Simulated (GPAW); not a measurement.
Two runs for the N K edge of atom 4 in Cu3N (Pm-3m). Run A: GPAW, PBE, full core hole (charged cell), 16-atom cell with 6.6 Å between holes, 4×4×4 k points, dipole transitions, Gaussian full width 0.9 eV up to 4 eV, rising linearly to 3.5 eV at 25 eV. Run B differs in one choice.

Energy from the lowest empty level; intensity scaled to a mean of 1 over the first 20 eV:

```
E (eV)     A     B
 -2.00  0.00  0.00
 -1.25  0.00  0.00
 -0.50  0.00  0.01
  0.25  0.09  0.29
  1.00  0.87  1.64
  1.75  2.77  2.32
  2.50  2.55  2.07
  3.25  1.67  1.83
  4.00  1.34  1.22
  4.75  0.78  0.86
  5.50  1.08  0.99
  6.25  1.88  1.80
  7.00  1.50  1.46
  7.75  0.76  0.70
  8.50  0.28  0.41
  9.25  0.23  0.35
 10.00  0.27  0.35
 10.75  0.31  0.38
 11.50  0.41  0.41
 12.25  0.56  0.48
 13.00  0.72  0.64
 13.75  0.89  0.87
 14.50  1.09  1.03
 15.25  1.24  1.08
 16.00  1.23  1.07
 16.75  1.06  1.02
 17.50  0.90  0.97
 18.25  0.82  0.92
 19.00  0.75  0.84
 19.75  0.67  0.74
 20.50  0.60  0.65
 21.25  0.56  0.59
 22.00  0.55  0.54
 22.75  0.54  0.51
 23.50  0.52  0.49
 24.25  0.49  0.47
 25.00  0.45  0.44
 25.75  0.43  0.42
 26.50  0.42  0.42
 27.25  0.45  0.45
 28.00  0.51  0.50
 28.75  0.59  0.56
 29.50  0.67  0.64
 30.25  0.72  0.69
 31.00  0.70  0.69
 31.75  0.63  0.64
```

The database entry behind the starting cell differs from later determinations by our own check (0.1 to 0.3 % short, probably kX units), so it need not match the best structure at ambient conditions.

**Question.** What was changed?
a) the size of the supercell
b) the volume of the cell
c) the broadening
d) the plane-wave cutoff

(a): run B changes the supercell atoms from 16 to 4, and the k mesh follows the cell. The scaled spectrum changes by 17 % r.m.s. The highest intensity below 16 eV goes from 2.0 eV (2.91) to 1.6 eV (2.36). Other settings could leave a like mark; this is the one that was changed.

Run times and hardware (GPAW, PBE, Cu3N, cutoff 500 eV), all on 4 MPI ranks of Arm Neoverse V2, shared host:

| run | atoms | k-mesh | spectrum's k-mesh | empty bands | core hole | wall time |
| --- | --- | --- | --- | --- | --- | --- |
| SCF | 4 | 7×7×7 | – | – | – | 4.5 s |
| core-level spectrum | 16 | 4×4×4 | 4×4×4 | 134 | FCH | 1.8 min |
| core-level spectrum (altered settings) | 4 | 5×5×5 | 6×6×6 | 36 | FCH | 36 s |

[Banner, clock and machine lines of the logs are left out without a mark of their own.]

[Logs are printed without paths, hosts, clocks, repeated set-up lines and the standing remarks that a program may print on its own settings, such as how far it seeks lower states.]

[Hosts, paths, dates, database ids (printed as entryN), source tags and the programs' standing remarks are cut or masked in the printed files.]

[Lists of maxima count a maximum above −3 eV only where it reaches 4 % of the highest in the window and stands out from its surroundings by 2 % of it (1.5 % where it reaches 55 %); shoulders and weaker maxima are passed over, and of the rest the first, up to two pre-edge ones and the few strongest are named.]
